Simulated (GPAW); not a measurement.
**Dielectric function and optical constants of MoSe2**

Aim: the dielectric function of MoSe2, and the optical constants that follow from it. The cell comes from an older database entry, whose edges can differ from later determinations, mostly by under a per cent.

Main program and level: GPAW 26.7.0; DFT, PBE, plane-wave PAW (GPAW data sets), scalar-relativistic, RPA, optical limit.

The database entry behind the starting cell has ideal inner coordinates that were not refined, so it need not match the best structure at ambient conditions.

## (1) Set-up

The structure is hexagonal, space group P6_3/mmc (No. 194). Conventional cell: a = 3.288 Å, b = 3.288 Å, c = 12.900 Å, α = 90.00°, β = 90.00°, γ = 120.00°. Mo has 6 Se at 2.49 Å nearest. Nearest to Se lie 3 Mo at 2.49 Å. Farther neighbours and most contacts between anions are not listed.

Structure file:

```cif
data_structure
_symmetry_space_group_name_H-M 'P 1'
_symmetry_Int_Tables_number 1
_cell_length_a 3.2880
_cell_length_b 3.2880
_cell_length_c 12.9000
_cell_angle_alpha 90.000
_cell_angle_beta 90.000
_cell_angle_gamma 120.000
_cell_volume 120.78
loop_
_atom_site_label
_atom_site_type_symbol
_atom_site_fract_x
_atom_site_fract_y
_atom_site_fract_z
_atom_site_occupancy
Mo1 Mo 0.66667 0.33333 0.75000 1
Mo2 Mo 0.33333 0.66667 0.25000 1
Se3 Se 0.66667 0.33333 0.37500 1
Se4 Se 0.33333 0.66667 0.87500 1
Se5 Se 0.66667 0.33333 0.12500 1
Se6 Se 0.33333 0.66667 0.62500 1
```

## (2) Ground state

The self-consistent density comes first; it also tells whether there is a gap, which decides the occupations and the need for a Drude term.

This step: DFT, PBE, plane-wave PAW (GPAW data sets), scalar-relativistic, ground state (GPAW 26.7.0).

gs.py reads:

```python
from ase import Atoms
from ase.dft.bandgap import bandgap
from gpaw import GPAW, PW, FermiDirac

atoms = Atoms(['Mo', 'Mo', 'Se', 'Se', 'Se', 'Se'],
              cell=[[3.288000000000, 0.000000000000, 0.000000000000],
                    [-1.644000000000, 2.847491527600, 0.000000000000],
                    [0.000000000000, 0.000000000000, 12.900000000000]],
              scaled_positions=[[0.666666666700, 0.333333333300, 0.750000000000],
                                [0.333333333300, 0.666666666700, 0.250000000000],
                                [0.666666666700, 0.333333333300, 0.375000000000],
                                [0.333333333300, 0.666666666700, 0.875000000000],
                                [0.666666666700, 0.333333333300, 0.125000000000],
                                [0.333333333300, 0.666666666700, 0.625000000000]],
              pbc=[True, True, True])
atoms.calc = GPAW(mode=PW(550), xc='PBE', kpts={'size': (9, 9, 2), 'gamma': True},
                  occupations=FermiDirac(0.05), maxiter=150, txt='gs.txt')
print('energy (eV)', atoms.get_potential_energy())
print('Fermi level (eV)', atoms.calc.get_fermi_level())
print('valence electrons', atoms.calc.get_number_of_electrons())
print('gap (eV)', bandgap(atoms.calc, output=None)[0])
print('direct gap (eV)', bandgap(atoms.calc, direct=True, output=None)[0])
atoms.calc.write('gs.gpw')
```

Launch:

```
> OMP_NUM_THREADS=1 python gs.py
```

Numbers of over 12 decimals in the logs are rounded to 6 here.

Log:

```text
__  _  _
 | _ |_)|_||  |
 |__||  | ||/\| - 26.7.0

Versions:
  Python: 3.12.14
  ASE:    3.29.0
  Numpy:  2.5.5
  Scipy:  1.18.1
  Libxc:  7.0.0

Input parameters:
  mode=PW(ecut=550.0),
  kpts=MonkhorstPack(size=(9, 9, 2), gamma=True),
  maxiter=150,
  occupations=Occupations(name='fermi-dirac', width=0.05, fixmagmom=False),
  xc=XC(name='PBE')

Diagonalizing LCAO Hamiltonian
Converting LCAO to pw mode

        Se

           Mo

        Se

           Se

        Mo

           Se

Atoms  # Å, Bohr magnetons
|   | symbol |         x |        y |         z |    initial magnetic moments |
| 0 |     Mo |  1.644000 | 0.949164 |  9.675000 | ( 0.0000,  0.0000,  0.0000) |
| 1 |     Mo | -0.000000 | 1.898328 |  3.225000 | ( 0.0000,  0.0000,  0.0000) |
| 2 |     Se |  1.644000 | 0.949164 |  4.837500 | ( 0.0000,  0.0000,  0.0000) |
| 3 |     Se | -0.000000 | 1.898328 | 11.287500 | ( 0.0000,  0.0000,  0.0000) |
| 4 |     Se |  1.644000 | 0.949164 |  1.612500 | ( 0.0000,  0.0000,  0.0000) |
| 5 |     Se | -0.000000 | 1.898328 |  8.062500 | ( 0.0000,  0.0000,  0.0000) |

Unit cell  # Å
| periodic |         x |        y |         z |   lengths |     angles |
|      yes |  3.288000 | 0.000000 |  0.000000 |  3.288000 |  90.000000 |
|      yes | -1.644000 | 2.847492 |  0.000000 |  3.288000 |  90.000000 |
|      yes |  0.000000 | 0.000000 | 12.900000 | 12.900000 | 120.000000 |

Number of symmetries: 12
Symmetry operations  # r_c * U_cc + t_c -> r_c
|    | kind |            matrix            |
|  0 |  σ   |  1, 1, 0,  0,-1, 0,  0, 0, 1 |
|  1 |  S6  |  1, 1, 0, -1, 0, 0,  0, 0,-1 |
|  2 |  E   |  1, 0, 0,  0, 1, 0,  0, 0, 1 |
|  3 |  C2  |  1, 0, 0, -1,-1, 0,  0, 0,-1 |
|  4 |  C2  |  0, 1, 0,  1, 0, 0,  0, 0,-1 |
|  5 |  C3  |  0, 1, 0, -1,-1, 0,  0, 0, 1 |
|  6 |  S6  |  0,-1, 0,  1, 1, 0,  0, 0,-1 |
|  7 |  σ   |  0,-1, 0, -1, 0, 0,  0, 0, 1 |
|  8 |  σ   | -1, 0, 0,  1, 1, 0,  0, 0, 1 |
|  9 |  i   | -1, 0, 0,  0,-1, 0,  0, 0,-1 |
| 10 |  C3  | -1,-1, 0,  1, 0, 0,  0, 0, 1 |
| 11 |  C2  | -1,-1, 0,  0, 1, 0,  0, 0,-1 |

BZ-sampling:
  Number of BZ points: 162
  Number of IBZ points: 24

  Monkhorst-Pack size: [9, 9, 2]
  Monkhorst-Pack shift: [0.0, 0.0, 0.25]

K-points  # in reciprocal-cell coordinates
|     |                                coordinates |     weight |
|   0 | (  0.00000000,   0.00000000,   0.00000000) | 0.00617284 |
|   1 | (  0.00000000,   0.00000000,   0.50000000) | 0.00617284 |
|   2 | (  0.11111111,   0.00000000,   0.00000000) | 0.03703704 |
|   3 | (  0.11111111,   0.00000000,   0.50000000) | 0.03703704 |
|   4 | (  0.22222222,  -0.11111111,   0.00000000) | 0.03703704 |
|   5 | (  0.22222222,  -0.11111111,   0.50000000) | 0.03703704 |
|   6 | (  0.22222222,   0.00000000,   0.00000000) | 0.03703704 |
|   7 | (  0.22222222,   0.00000000,   0.50000000) | 0.03703704 |
|   8 | (  0.33333333,  -0.11111111,   0.00000000) | 0.07407407 |
|   9 | (  0.33333333,  -0.11111111,   0.50000000) | 0.07407407 |
| ... |                                            |            |
|  23 | (  0.44444444,   0.44444444,   0.50000000) | 0.03703704 |

Plane wave coefficients: 3556
Cutoff: 550.0 eV

Spin-components: 1 (collinear spins)
Bands:           36
Projectors:      32
Spin-degeneracy: 2
Datatype:        complex128

Parallelization:
  kpt:    1
  domain: 1
  band:   1

Density:
  Valence electrons: 52.0
  Components: 1
  Grid points: [18 18 70]
  Charge: 0.0  # |e|

Potential:
  Grid points: [18 18 70]

species:
  Mo:
    name:    Molybdenum
    id:
    Z:       42.0
    valence: 14
    core:    28
    charge:  0.0  # [|e|]
    compensation charges:
      type: gauss
      rc: 0.38  # [Å]
      lmax: 2
    cutoffs:
      filter: 2.16  # [Å]
      core: 1.42  # [Å]
    projectors
    | kind |    occ | energy [eV] | rcut [Å] |
    |   4s |  2.000 |     -64.307 |    1.238 |
    |   5s |  1.000 |      -4.084 |    1.238 |
    |   4p |  6.000 |     -38.491 |    1.296 |
    |   5p |  0.000 |      -1.044 |    1.296 |
    |   4d |  5.000 |      -3.754 |    1.296 |
    |    d |        |      23.458 |    1.296 |

    Using partial waves for Mo as LCAO basis

  Se:
    name:    Selenium
    id:
    Z:       34.0
    valence: 6
    core:    28
    charge:  0.0  # [|e|]
    compensation charges:
      type: gauss
      rc: 0.27  # [Å]
      lmax: 2
    cutoffs:
      filter: 1.77  # [Å]
      core: 2.67  # [Å]
    projectors
    | kind |    occ | energy [eV] | rcut [Å] |
    |   4s |  2.000 |     -17.277 |    0.847 |
    |   4p |  4.000 |      -6.512 |    1.005 |
    |    s |        |       9.935 |    0.847 |
    |    p |        |      20.699 |    1.005 |
    |    d |        |       0.000 |    0.847 |

    Using partial waves for Se as LCAO basis

Reference energy: -484682.273785  # eV

eigensolver:
  PPCG
  Converge bands: occupied
  niter=2

density mixing:
  MSR1-Mixer
  Pratt-step length: 0.05
  Maximum mixing coefficient: 0.75
  Old densities: 10
  SVD Regularization: 0.005
  Good broyden scale: 1.0
  Trust region scale: 1.0
  Backstep threshold: 4.0
  History deletion threshold: 6.0
  Fourier metric: weight=20.0, sigma=0.015

occupation numbers:
  Fermi-Dirac:
    width: 0.0500  # eV

poisson solver:
  ecut: 4400.0  # eV

xc functional:
  name: PBE with 2 nearest neighbor stencil

convergence criteria:
- Maximum [total energy] change in last 3 cyles: 0.0005 eV / valence electron
- Maximum integral of absolute [dens]ity change: 0.0001 electrons / valence electron
- Maximum integral of absolute [eigenst]ate change: 4e-08 eV^2 / valence electron
maximum number of iterations: 150

SCF iterations
|iter     |      energy | eigst |  dens |
|iter:   1||  -42.480324 | +0.29 |       |
|iter:   2||  -41.810632 | -1.48 | -1.04 |
|iter:   3||  -40.477254 | -1.22 | -1.10 |
|iter:   4||  -40.367020 | -1.87 | -1.46 |
|iter:   5||  -40.371359 | -2.80 | -1.85 |
|iter:   6||  -40.364642c| -3.23 | -2.18 |
|iter:   7||  -40.364701c| -4.93 | -3.13 |
|iter:   8||  -40.364711c| -5.91 | -3.59 |
|iter:   9||  -40.364711c| -7.06 | -4.37c|
|iter:  10||  -40.364711c| -7.82c| -5.17c|

Converged in 10 steps
SCF loop duration: 55.837 s (5.584 s/step)
Energy contributions relative to reference atoms: (reference = -484682.273785)

Energy contributions:
  Kinetic:          29.480141
  Coulomb:         -35.734866
  Zero:             -0.673917
  External:          0.000000
  Xc:              -33.436065
  Entropy:          -0.000007
  Spinorbit:         0.000000
  ----------------------------
  Free energy:     -40.364715
  Extrapolated:    -40.364711

dipole moment: (0.000025, 0.000043, 0.000193)  # |e|*Ang

Fermi level: 8.822
Eigenvalues  # (at kpt = [0.000, 0.000, 0.000])
| band index |      eig [eV] | occ [0-2] |
|          0 |       -52.893 |     2.000 |
|        ... |               |           |
|         18 |         5.536 |     2.000 |
|         19 |         6.592 |     2.000 |
|         20 |         6.592 |     2.000 |
|         21 |         6.631 |     2.000 |
|         22 |         6.631 |     2.000 |
|         23 |         7.365 |     2.000 |
|         24 |         7.571 |     2.000 |
|         25 |         8.446 |     1.999 |
|         26 |        10.848 |     0.000 |
|         27 |        10.848 |     0.000 |
|         28 |        10.899 |     0.000 |
|         29 |        10.899 |     0.000 |
|         30 |        11.133 |     0.000 |
|         31 |        11.133 |     0.000 |
|         32 |        11.307 |     0.000 |
|         33 |        11.307 |     0.000 |
|        ... |               |           |
|         35 |        14.034 |     0.000 |

Gap: 0.869 eV
Transition (v -> c):
  (s=0, k=0, n=25, [0.00, 0.00, 0.00]) -> (s=0, k=12, n=26, [0.33, 0.33, 0.00])
Direct/indirect transitions are different
Direct gap: 1.361 eV
Transition at: (s=0, k=12, n=25, [0.33, 0.33, 0.00])

--- standard output ---
energy (eV) -40.364711
Fermi level (eV) 8.821674
valence electrons 52.0
gap (eV) 0.868919
direct gap (eV) 1.361003
```

Wall time 60 s (1 thread of Arm Neoverse V1, shared host); peak memory 0.23 GiB.

Read-outs, printed or worked out from the files:

- energy: -40.36 eV
- Fermi energy: 8.822 eV
- gap on the k-mesh: 0.8689 eV
- direct gap on the mesh: 1.361 eV
- electrons: 52

There is a gap, 0.87 eV on this mesh (points off the mesh can give less), so no carriers' term is needed.

## (3) Bands for the response

The response needs many more empty bands than the density does.

This step: DFT, PBE, plane-wave PAW (GPAW data sets), scalar-relativistic, bands at fixed density (GPAW 26.7.0).

nscf.py reads:

```python
from ase.dft.bandgap import bandgap
from gpaw import GPAW, FermiDirac

calc = GPAW('gs.gpw').fixed_density(kpts={'size': (12, 12, 3), 'gamma': True}, nbands=96, convergence={'bands': 90},
                                    occupations=FermiDirac(0.001), txt='nscf.txt')
print('gap (eV)', bandgap(calc, output=None)[0])
print('direct gap (eV)', bandgap(calc, direct=True, output=None)[0])
print('top band over the Fermi level (eV)', min(calc.get_eigenvalues(kpt=k)[89] for k in range(len(calc.get_ibz_k_points()))) - calc.get_fermi_level())
calc.write('full.gpw', mode='all')
```

Launch:

```
> OMP_NUM_THREADS=1 python nscf.py
```

Log:

```text
Diagonalizing LCAO Hamiltonian
Converting LCAO to pw mode
convergence criteria:
- Maximum integral of absolute [eigenst]ate change: 4e-08 eV^2 / valence electron
maximum number of iterations: 150

SCF iterations
|iter     |      energy | eigst |  dens |
|iter:   1||             | +3.58 |       |
|iter:   2||             | +2.35 |       |
|iter:   3||             | +1.41 |       |
|iter:   4||             | +0.44 |       |
|iter:   5||             | -0.34 |       |
|iter:   6||             | -1.00 |       |
|iter:   7||             | -1.58 |       |
|iter:   8||             | -2.21 |       |
|iter:   9||             | -2.81 |       |
|iter:  10||             | -3.42 |       |
|iter:  11||             | -3.98 |       |
|iter:  12||             | -4.59 |       |
|iter:  13||             | -5.13 |       |
|iter:  14||             | -5.71 |       |
|iter:  15||             | -6.23 |       |
|iter:  16||             | -6.72 |       |
|iter:  17||             | -7.11 |       |
|iter:  18||             | -7.37 |       |
|iter:  19||             | -7.58c|       |
SCF steps: 19
  __  _  _
 | _ |_)|_||  |
 |__||  | ||/\| - 26.7.0

Versions:
  Python: 3.12.14
  ASE:    3.29.0
  Numpy:  2.5.5
  Scipy:  1.18.1
  Libxc:  7.0.0

Input parameters:
  mode=PW(ecut=550.0),
  convergence={'bands': 90},
  gpts=array([18, 18, 70]),
  kpts=MonkhorstPack(size=(12, 12, 3), gamma=True),
  maxiter=150,
  nbands=96,
  occupations=Occupations(name='fermi-dirac', width=0.001, fixmagmom=False),
  parallel={},
  xc=XC(name='PBE')

--- standard output ---
gap (eV) 0.868919
direct gap (eV) 1.361003
top band over the Fermi level (eV) 28.680308
```

The job ended after 10 min (1 thread; peak memory 0.51 GiB).

[end of part 1 of 2]

[Machine, clock and banner lines and Python warnings are left out of the logs.]

[Logs are printed without paths, hosts, clocks, repeated set-up lines and the standing remarks that a program may print on its own settings, such as how far it seeks lower states.]

[Hosts, paths, dates, database ids (printed as entryN), source tags and the programs' standing remarks are cut or masked in the printed files.]
